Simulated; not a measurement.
# In_Li (+1) in a 54-atom cell of LiF (Fm-3m)

Aim: the structure, spin and electronic states of In_Li in LiF (Fm-3m) with charge +1. The model is a cell of 54 host atoms with 1 Li taken out and 1 In put in.

Program: an electronic-structure code. Level of theory: plane-wave PAW DFT, PBEsol; relaxation and single points of a defect supercell at fixed charge in a uniform background. Results are calculated unless marked as measured.

## (1) Starting point

The cell holds 54 atoms: 26 Li, 27 F and 1 In. Cell: a = 8.499 Å, b = 8.499 Å, c = 8.499 Å, α = 60.0°, β = 60.0°, γ = 60.0°. It derives from LiF (space group Fm-3m). Nearest the centre at fractional (0.667, 0.667, 0.333): In51 at 0.00 Å, F28 at 2.00 Å, F34 at 2.00 Å, F32 at 2.00 Å, F44 at 2.00 Å, F46 at 2.00 Å, F50 at 2.00 Å, Li13 at 2.83 Å. The cell carries charge +1.

Coordinates:

```xyz
54
Lattice="0.0000 6.0099 6.0099 6.0099 0.0000 6.0099 6.0099 6.0099 0.0000" Properties=species:S:1:pos:R:3 pbc="T T T"
Li    0.0000    0.0000    0.0000
F     2.0033    2.0033    2.0033
Li    2.0033    2.0033    0.0000
F     4.0066    4.0066    2.0033
Li    4.0066    4.0066    0.0000
F     6.0099    6.0099    2.0033
Li    2.0033    0.0000    2.0033
F     4.0066    2.0033    4.0066
Li    4.0066    2.0033    2.0033
F     6.0099    4.0066    4.0066
Li    6.0099    4.0066    2.0033
F     8.0132    6.0099    4.0066
Li    4.0066    0.0000    4.0066
F     6.0099    2.0033    6.0099
Li    6.0099    2.0033    4.0066
F     8.0132    4.0066    6.0099
Li    8.0132    4.0066    4.0066
F    10.0165    6.0099    6.0099
Li    0.0000    2.0033    2.0033
F     2.0033    4.0066    4.0066
Li    2.0033    4.0066    2.0033
F     4.0066    6.0099    4.0066
Li    4.0066    6.0099    2.0033
F     6.0099    8.0132    4.0066
Li    2.0033    2.0033    4.0066
F     4.0066    4.0066    6.0099
Li    4.0066    4.0066    4.0066
F     6.0099    6.0099    6.0099
Li    6.0099    6.0099    4.0066
F     8.0132    8.0132    6.0099
Li    4.0066    2.0033    6.0099
F     6.0099    4.0066    8.0132
Li    6.0099    4.0066    6.0099
F     8.0132    6.0099    8.0132
Li    8.0132    6.0099    6.0099
F    10.0165    8.0132    8.0132
Li    0.0000    4.0066    4.0066
F     2.0033    6.0099    6.0099
Li    2.0033    6.0099    4.0066
F     4.0066    8.0132    6.0099
Li    4.0066    8.0132    4.0066
F     6.0099   10.0165    6.0099
Li    2.0033    4.0066    6.0099
F     4.0066    6.0099    8.0132
Li    4.0066    6.0099    6.0099
F     6.0099    8.0132    8.0132
Li    6.0099    8.0132    6.0099
F     8.0132   10.0165    8.0132
Li    4.0066    4.0066    8.0132
F     6.0099    6.0099   10.0165
In    6.0099    6.0099    8.0132
F     8.0132    8.0132   10.0165
Li    8.0132    8.0132    8.0132
F    10.0165   10.0165   10.0165
```

Screening for the image-charge correction: ε∞ = 2.09, ε0 = 9.46, from a response run on this crystal (DFPT, PBEsol) at that run's own cell.

The cell's shortest repeat is 8.5 Å.

The run is spin-polarised, with the moment locked to 1 μB.

## (2) Relaxation, PBEsol

Random displacements of about 0.05 Å break the site symmetry at the start, so that the relaxation can reach a distorted minimum if there is one. Forces are taken at one point at (¼, ¼, ¼). The cell holds 1 electron fewer than the neutral one, with a uniform background that keeps it neutral on the whole. The electron count is odd, so at least one spin is unpaired; this run locks the moment at 1 μB.

The input, qp1_M1.relax/input.yaml:

```yaml
crystal:
  lattice:
    - [0.0, 2.00329385, 2.00329385]
    - [2.00329385, 0.0, 2.00329385]
    - [2.00329385, 2.00329385, 0.0]
  atoms:
    - { symbol: Li, position: [0.0, 0.0, 0.0] }
    - { symbol: F, position: [0.5, 0.5, 0.5] }
  supercell: [3, 3, 3]
  defects: [{ substitution: { at: 50, symbol: In } }]
total_charge: 1
basis:
  ecutwfc: 420
  xc_grid: 2
hamiltonian:
  xc: pbesol
  pseudopotentials: { kind: paw, paw: { folder: soft_1 }, xc_functional: pbe }
kpoints:
  mp_grid: { grid: [1, 1, 1], shift: [0.25, 0.25, 0.25] }
magnetization:
  spin_polarized: true
  initial_magnetization: 1
  spin_locking: { lock_magnetization: hard }
scf:
  occupations: { method: fixed }
  max_iter: 100
output:
  forces: true
  charged_corrections: { epsilon: 2.09, static_epsilon: 9.46 }
relax:
  f_tol: 0.02
  max_steps: 80
  random_displacement: { amplitude: 0.05, seed: 7812 }
checkpoint:
  write: "../qp1_M1.relax.run"
  compress: false
  write_wavefunctions: true
  write_every: 100000
```

On the command line:

```sh
$ dft run input.yaml --threads 4 --pin off --max-ram 7536MiB --backend cpu --events-out ev --progress --plain --runs-dir out
```

Numbers of over 12 decimals in the logs are rounded to 6 here.

The program printed:

```text
[... repeated set-up lines and file paths are left out, and long positions are rounded to six places ...]
Engine: dft, aarch64-unknown-linux-gnu
Pseudopotentials: kind: paw
Pseudopotential: Li, paw, valence charge 3, recommended cutoff 420 eV (normal), soft_1/Li.paw
Pseudopotential: F, paw, valence charge 7, recommended cutoff 420 eV (normal), soft_1/F.paw
Pseudopotential: In, paw, valence charge 13, recommended cutoff 420 eV (normal), soft_1/In.paw
Functional definition: PBEsol
  exchange = pbesol_x
  correlation = pbesol_c
Crystal: 54 atoms, lattice volume = 434.138 Å³
Basis set: ecut = 420 eV, 8441 PW (Γ), exchange–correlation on 120×120×120 points (8 copies of the dense FFT grid, shifted against one another)
Bands: 194, of which v1, the nominal top of the filled ones, is band 140 counted from 1 (139 counted from 0)
Symmetry: 1 space group operations
k-points: 1
Non-local potential: Li, projectors of the file, l = 0: 3, l = 1: 2, l = 2: 1
Non-local potential: F, projectors of the file, l = 0: 2, l = 1: 2, l = 2: 1
Non-local potential: In, projectors of the file, l = 0: 2, l = 1: 2, l = 2: 2, l = 3: 1
PAW form: soft (Blöchl's): semilocal exchange-correlation on the pseudo side does not see the compensation charge
PAW frozen core: F, regenerated for the run's functional, and the local potential with it (the file was generated under x = pbe(κ = 0.804, μ = 0.219515), c = pbe(β = 0.066725))
PAW frozen core: In, regenerated for the run's functional, and the local potential with it (the file was generated under x = pbe(κ = 0.804, μ = 0.219515), c = pbe(β = 0.066725))
PAW one-centre angular grid: Li, 110 points (default); XC on 64 Gauss nodes
PAW one-centre angular grid: F, 110 points (default); XC on 64 Gauss nodes
PAW one-centre angular grid: In, 590 points (default); XC on 64 Gauss nodes
Initial density: superposition of atomic densities (chi_scale 0.1, normalization cell, long waves kept (reshape's long-wave potential 0.50 eV rms))
Starting moments: Σ|m| = 1 μB on 54 of 54 sites
Initial wavefunctions: pseudopotential atomic-orbital guess
Functional: x = pbesol(κ = 0.804, μ = 0.123457), c = pbesol(β = 0.046)
SCF iter   1: F=—  HF=-32498.755005 eV  |F-HF|=—  |Δ(HF+E_count)|=         —  Δρ=3.95e-2 (↑3.62e-2 ↓3.95e-2)  dr2=1.88e1  dr2_m=1.60e-1  M=1.000 μB ∫|m|=1.027 μB  β_m=0.30  ethr=3.10e-3  ⟨swp⟩=4.5  Hψ=1267  notcnv=0  defer=100
preconditioner: auto → Resta (q_TF=auto, 2.534 Å⁻¹)  ε∞=2.8  [insulator: Δε(μ)=3.168 eV  Ē_g=19.423 eV  n_scr=112 (ndim 8)  ℏωp=26.3 eV  f_vac=0.000  ε∞_Penn≈2.8]
spin=Collinear: Resta preconditioning applied to the charge; magnetization (m = ρ↑ − ρ↓) channel mixes plain (no charge-response kernel on spin).
SCF iter   2: F=—  HF=-32496.578394 eV  |F-HF|=—  |Δ(HF+E_count)|=    2.18e0  Δρ=2.57e-2 (↑2.35e-2 ↓2.57e-2)  dr2=7.57e0  dr2_m=7.36e-2  M=1.000 μB ∫|m|=1.029 μB  β_m=0.53  ethr=3.10e-3  ⟨swp⟩=3.0  Hψ=591  notcnv=0  defer=102
SCF iter   3: F=—  HF=-32496.556436 eV  |F-HF|=—  |Δ(HF+E_count)|=   2.20e-2  Δρ=6.92e-3 (↑6.41e-3 ↓6.92e-3)  dr2=5.23e-1  dr2_m=2.94e-3  M=1.000 μB ∫|m|=1.046 μB  β_m=0.59  ethr=2.71e-3  ⟨swp⟩=3.0  Hψ=539  notcnv=0  defer=100
SCF iter   4: F=—  HF=-32496.593765 eV  |F-HF|=—  |Δ(HF+E_count)|=   3.73e-2  Δρ=1.67e-3 (↑1.63e-3 ↓1.67e-3)  dr2=3.80e-2  dr2_m=1.49e-4  M=1.000 μB ∫|m|=1.056 μB  β_m=0.66  ethr=1.87e-4  ⟨swp⟩=2.0  Hψ=572  notcnv=0  defer=104
SCF iter   5: F=—  HF=-32496.609811 eV  |F-HF|=—  |Δ(HF+E_count)|=   1.60e-2  Δρ=4.66e-4 (↑4.66e-4 ↓4.59e-4)  dr2=1.94e-3  dr2_m=2.45e-5  M=1.000 μB ∫|m|=1.059 μB  β_m=0.83  ethr=1.36e-5  ⟨swp⟩=2.0  Hψ=517  notcnv=0  defer=105
SCF iter   6: F=—  HF=-32496.613187 eV  |F-HF|=—  |Δ(HF+E_count)|=   3.38e-3  Δρ=2.68e-4 (↑2.68e-4 ↓2.68e-4)  dr2=6.74e-4  dr2_m=1.01e-6  M=1.000 μB ∫|m|=1.059 μB  β_m=0.68  ethr=6.96e-7  ⟨swp⟩=2.0  Hψ=527  notcnv=0  defer=105
SCF iter   7: F=—  HF=-32496.613039 eV  |F-HF|=—  |Δ(HF+E_count)|=   1.48e-4  Δρ=3.70e-5 (↑3.70e-5 ↓3.40e-5)  dr2=1.18e-5  dr2_m=1.39e-7  M=1.000 μB ∫|m|=1.059 μB  β_m=0.81  ethr=2.42e-7  ⟨swp⟩=2.0  Hψ=524  notcnv=0  defer=105
SCF iter   8: F=-32496.613056 eV  HF=-32496.613055 eV  |F-HF|=7.88e-7  |Δ(HF+E_count)|=   1.67e-5  Δρ=9.07e-6 (↑9.07e-6 ↓8.46e-6)  dr2=8.13e-7  dr2_m=5.96e-9  M=1.000 μB ∫|m|=1.058 μB  ethr=3.58e-9  ⟨swp⟩=3.0  Hψ=881  notcnv=0
SCF 1 converged in 8 iterations: F = -32496.613056 eV  dr2 = 8.13e-7
  greatest PAW one-centre occupation: 1.000 electrons in one spin orbital (limit 2), on the Li atom at site 38 (counted from 0), in its partial waves of l = 0
relax step   1: F+E_penalty+E_count = -32496.61305626 eV  Δ(F+E_penalty+E_count) = +0.000e0 eV  max|allowed force component| = 4.397e0 eV/Å  Δτ_max = 0.0000 Å  (8 SCF iters, dr2 threshold 1.00e-5 eV, accepted)
[... the SCF cycles and remarks between the steps are left out from here to the last step ...]
relax step   2: F+E_penalty+E_count = -32498.88855084 eV  Δ(F+E_penalty+E_count) = -2.275e0 eV  max|allowed force component| = 1.426e0 eV/Å  Δτ_max = 0.1328 Å  (6 SCF iters, dr2 threshold 1.00e-4 eV, accepted)
relax step   3: F+E_penalty+E_count = -32499.44403244 eV  Δ(F+E_penalty+E_count) = -5.555e-1 eV  max|allowed force component| = 9.489e-2 eV/Å  Δτ_max = 0.1122 Å  (6 SCF iters, dr2 threshold 1.00e-4 eV, accepted)
relax step   4: F+E_penalty+E_count = -32499.45544783 eV  Δ(F+E_penalty+E_count) = -1.142e-2 eV  max|allowed force component| = 1.358e-2 eV/Å  Δτ_max = 0.0218 Å  (6 SCF iters, dr2 threshold 5.63e-7 eV, accepted)
iter 1 solved again at ethr=1.74e-10 eV; its pass at ethr=3.10e-3 eV (dr2=4.85e-7 eV) is discarded
SCF iter   1: F=—  HF=-32499.455448 eV  |F-HF|=—  |Δ(HF+E_count)|=         —  Δρ=6.92e-6 (↑6.72e-6 ↓6.92e-6)  dr2=4.84e-7  dr2_m=1.27e-9  M=1.000 μB ∫|m|=1.066 μB  β_m=0.30  ethr=1.74e-10  ⟨swp⟩=1.0  Hψ=923  notcnv=0  defer=100
iter 2 did not close the SCF: its close was put off for a magnetic moment that had not settled (scf_convergence_deferred on its scf_iter line)
SCF iter   2: F=-32499.455448 eV  HF=-32499.455448 eV  |F-HF|=3.58e-9  |Δ(HF+E_count)|=   7.83e-8  Δρ=2.69e-6 (↑2.60e-6 ↓2.69e-6)  dr2=9.10e-8  dr2_m=4.45e-10  M=1.000 μB ∫|m|=1.066 μB  β_m=0.39  ethr=3.58e-11  ⟨swp⟩=2.0  Hψ=1005  notcnv=0
SCF iter   3: F=-32499.455448 eV  HF=-32499.455448 eV  |F-HF|=9.82e-9  |Δ(HF+E_count)|=   1.44e-8  Δρ=1.17e-6 (↑1.13e-6 ↓1.17e-6)  dr2=2.36e-8  dr2_m=1.20e-10  M=1.000 μB ∫|m|=1.066 μB  ethr=3.26e-11  ⟨swp⟩=1.5  Hψ=905  notcnv=0
SCF 5 converged in 3 iterations: F = -32499.455448 eV  dr2 = 2.36e-8
relax step   5: F+E_penalty+E_count = -32499.45544809 eV  Δ(F+E_penalty+E_count) = -2.595e-7 eV  max|allowed force component| = 1.368e-2 eV/Å  Δτ_max = 0.0000 Å  (3 SCF iters, accepted)
NSCF: frozen V_eff on 1 k-points
the band table was solved once a step of the walk had ended and its energy, with any forces and stress, was formed, with the checks that follow a solve (1860 applications of the Hamiltonian). They found nothing against the state; [...]
SCF converged after 3 iterations
Magnetization: 1.0000 μB (140.0000 up, 139.0000 down)
Absolute magnetization: 1.0365 μB (∫|ρ↑−ρ↓|, with the PAW one-centre terms)
Spin contamination: 0.0006 ħ² per cell (⟨S²⟩ above its minimum at these occupations)
Per-site moments (μB) at R_I (Å): [(0.00158861, 0.773190), (-8.545818371982456e-5, 0.792429), (0.000122199, 0.825202), [... 51 left out ...]
Free energy (F): -32499.455448 eV
Harris-Foulkes:  -32499.455448 eV  (|F-HF|=9.82e-9)
Internal energy: -32499.455448 eV  (E = F + TS)
E sigma→0 (E₀):  -32499.455448 eV
Fermi energy:    6.454955 (↑ 6.454955, ↓ 1.630525) eV
--- Per-component energies (eV) ---
  E_band       = -2985.532299
  E_kinetic    = 6026.328863
  E_local      = -18159.016463  (includes V_loc(G=0)·N_el)
  E_nonlocal   = 2190.068265
  E_hartree    = 6347.975489
  E_xc         = -2445.708840
  E_vxc        = -3066.116111  (∫ρ·V_xc dr)
  E_paw        = -10079.577473  (= ΣΔE_a)
  E_vpaw       = -2672.773630  (= ΣTr[D̂ρ^β])
  E_aug_tail   = 0.025735  (compensation charges beyond the density's cutoff)
  E_ewald      = -16380.932880
  E_core_change = 1.381855  (= ΣΔE_core)
  E_smearing   = -0.000000  (= −TS)
  E_closure    = -0.000000  (closes the sum)
  E_deformation_potential = 16.363557  (in the stress; not in F)
  Σ components = -32499.455448   (vs F -32499.455448, Δ=0.00e0)
--- Forces (eV/Å), atoms counted from 1 ---
  atom   1  Li    -0.00012656    -0.00132460    -0.00142002
  atom   2  F      0.00078214     0.00086935     0.00005804
  [... 25 atoms left out ...]
  atom  28  F      0.00628227     0.01188557     0.01367772
  [... 3 atoms left out ...]
  atom  32  F     -0.01155003     0.01141549     0.01082374
  [... 1 atom left out ...]
  atom  34  F     -0.01063600     0.01237803    -0.00801077
  atom  35  Li     0.00218621     0.00105803     0.00007639
  [... 8 atoms left out ...]
  atom  44  F      0.01248620    -0.01167090     0.00602508
  [... 1 atom left out ...]
  atom  46  F      0.01196506    -0.01222860    -0.01305953
  atom  47  Li     0.00060640     0.00311190    -0.00205527
  [... 2 atoms left out ...]
  atom  50  F     -0.00567580    -0.01174926    -0.01203499
  atom  51  In    -0.00087876    -0.00006704     0.00190935
  [... 1 atom left out ...]
  atom  53  Li    -0.00023896    -0.00064378    -0.00093262
  [... 1 atom left out ...]
  max |Σ_I F_I| component: 3.63e-5 eV/Å
--- Charged-cell corrections in eV (Makov–Payne, q = +1.000 e, ε = 9.460) ---
  F (periodic)     = -32499.455448  (uncorrected; the corrections below are reported, never added to it)
  E_corr1          = +0.290309  (monopole, q²α_M/2εL)
  F Makov-Payne    = -32499.165139  (F + E_corr1; no measured alignment; for a localised charge, not one spread in a band: unchecked)
  no potential alignment in this run, which stands beside a crystal: run the host's input off dft write-host-input, and read the two finished runs by dft place-levels (neither reads a slab, a wire or a sheet, whose cell leaves a vacuum)
--- Band table (eV) ---
  k-point 0 ↑: bands = ["-38.4921", "-38.4768", "-38.4747", "-38.4700", [... 186 left out ...] "18.7996", "19.0171", "19.0379", "19.0435"]
  k-point 0 ↓: bands = ["-38.4902", "-38.4750", "-38.4727", "-38.4682", [... 186 left out ...] "18.8459", "19.0468", "19.0996", "19.1060"]
--- Relaxed structure (5 steps of the walk, 5 accepted, 0 SCFs on fresh bases) ---
  F+E_penalty+E_count = -32499.45544809 eV   max|allowed force component| = 1.368e-2 eV/Å
  atoms:
    - { symbol: Li, position: [0.005502, 0.004812, -0.004723] }
    - { symbol: F, position: [0.167039, 0.166474, 0.166224] }
    [... 25 atoms left out ...]
    - { symbol: F, position: [0.484311, 0.484128, 0.514869] }
    [... 3 atoms left out ...]
    - { symbol: F, position: [0.484062, 0.848380, 0.151571] }
    [... 1 atom left out ...]
    - { symbol: F, position: [0.485218, 0.849639, 0.515319] }
    - { symbol: Li, position: [0.318952, 0.666595, 0.681349] }
    [... 8 atoms left out ...]
    - { symbol: F, position: [0.849125, 0.483622, 0.151416] }
    [... 1 atom left out ...]
    - { symbol: F, position: [0.850358, 0.484824, 0.515205] }
    - { symbol: Li, position: [0.667111, 0.318515, 0.681345] }
    [... 2 atoms left out ...]
    - { symbol: F, position: [0.849681, 0.848750, 0.152210] }
    - { symbol: In, position: [0.667000, 0.666413, 0.333613] }
    [... 1 atom left out ...]
    - { symbol: Li, position: [0.667334, 0.666833, 0.681191] }
    [... 1 atom left out ...]
```

It took 37 s on 4 threads of Arm Neoverse V1, shared host; peak memory 1.3 GiB.

Step by step:

```tsv
step	energy less that of the first step (eV)	largest force component (eV/Å)
1	0.0000	4.3970
2	-2.2755	1.4261
3	-2.8310	0.0949
4	-2.8424	0.0136
5	-2.8424	0.0137
```

The atoms that moved most (Å, from the sites as typed, ahead of the random displacement, the mean shift of all atoms taken out):

```tsv
atom	dx	dy	dz	length
F28	-0.006	-0.008	-0.191	0.192
F46	0.000	0.190	0.009	0.191
F44	-0.190	0.000	-0.005	0.190
F34	0.190	0.000	0.007	0.190
F32	0.000	-0.190	-0.007	0.190
F50	0.006	0.008	0.189	0.189
Li9	-0.088	0.088	0.001	0.125
Li33	-0.001	-0.088	-0.088	0.125
```

The largest force component ends at 0.0137 eV/Å, within the tolerance of 0.02 eV/Å. The energy fell by 2.84 eV, counted from the randomly displaced start.

Neighbours of In51 at the end:

```tsv
atom	distance (Å)
F34	2.193
F46	2.193
F28	2.193
F32	2.193
F44	2.194
F50	2.194
Li47	2.956
Li35	2.957
Li45	2.957
Li53	2.957
Li33	2.957
Li49	2.957
Li21	2.958
Li37	2.958
Li9	2.958
Li13	2.958
```

(Continued in part 2 of 2.)

[Logs are printed without paths, hosts, clocks, repeated set-up lines and the standing remarks that a program may print on its own settings, such as how far it seeks lower states.]

[Hosts, paths, dates, database ids (printed as entryN), source tags and the programs' standing remarks are cut or masked in the printed files.]

[A defect's name tells the site on which it was built; relaxed atoms can leave that site.]

[For some hosts the program warned that the k-mesh of the response run may be too coarse for force constants and the static dielectric constant; such warnings are not shown here.]
